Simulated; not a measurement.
## BP (F-43m): optical mode 2 T2, singlet against strain, fitted and tested on a withheld row

System: BP (F-43m), 1 B and 1 P in the cell. From the study “BP (F-43m) under biaxial strain in the (111) plane”.

Method: DFT LDA, scalar-relativistic, plane waves, PAW; PAW set soft_1. Settings shared by all rows: cutoff 420 eV. These are harmonic frequencies at zero temperature: anharmonic shifts, linewidths and thermal expansion are left out. The PAW files were made for PBE; the program adapts parts of them to the functional of the run, but their partial waves stay those of PBE, an approximation that was not tested in this session. Only the zone centre was solved, so an instability at another wavevector cannot show here.

Without the LO-TO term; optical modes are counted from below at rest and tracked from member to member by their patterns, and modes that stay within 0.3 cm⁻¹ of each other stand once; labels, where given, are those at rest; the edges not held and the atoms are relaxed in each cell.

Computed values, one withheld:

| strain (%) | optical mode 2 T2, singlet (cm⁻¹) |
| --- | --- |
| -4 | 853.29 |
| -3 | 843.69 |
| -2 | ? |
| -1 | 827.55 |
| 0 | 820.90 |
| 1 | 815.03 |
| 2 | 809.97 |
| 3 | 805.64 |
| 4 | 801.86 |

What optical mode 2 T2, singlet should the row at strain = -2 % hold? Fit a suitable law to the other rows.

**Law.** A mode that keeps its pattern shifts smoothly with strain, linearly at first; a cubic holds the slope and its change. In symbols, ω = c0 + c1 x + c2 x² + c3 x³, x in %, with optical mode 2 T2, singlet in cm⁻¹.

**Fit.** Least squares on 8 rows gives c0 = 820.883, c1 = -6.2407, c2 = 0.41865 and c3 = -0.011687.

| strain (%) | computed | fit | computed − fit |
| --- | --- | --- | --- |
| -4 | 853.29 | 853.292 | -0.002 |
| -3 | 843.69 | 843.688 | 0.002 |
| -1 | 827.55 | 827.554 | -0.004 |
| 0 | 820.90 | 820.883 | 0.017 |
| 1 | 815.03 | 815.049 | -0.019 |
| 2 | 809.97 | 809.983 | -0.013 |
| 3 | 805.64 | 805.613 | 0.027 |
| 4 | 801.86 | 801.871 | -0.011 |

At zero strain the mode shifts by -6.24 cm⁻¹, or -0.76 %, for each percent of strain.

**Prediction.** At strain = -2 % the law predicts 835.132 cm⁻¹. The computed value is 835.12 cm⁻¹, 0.012 below the prediction (under 0.1 % of it). The row lies between fitted rows, so this is an interpolation. The miss is about equal to the rms residual of the fit, 0.014.

Measured cost of this study's runs, whether or not they are used above (LDA, BP, 2 atoms, cutoff 420 eV), all on 4 threads of Arm Neoverse N1, shared host:

| run | k-mesh | runs | wall time |
| --- | --- | --- | --- |
| cell relaxation | 10×10×10 | 1 | 3.3 s |
| cell relaxation | 12×12×12 | 9 | 3.5 to 11 s each |
| DFPT phonons | 12×12×12 | 9 | 17 to 24 s each |

[Hosts, paths, dates, database ids (printed as entryN), source tags and the programs' standing remarks are cut or masked in the printed files.]
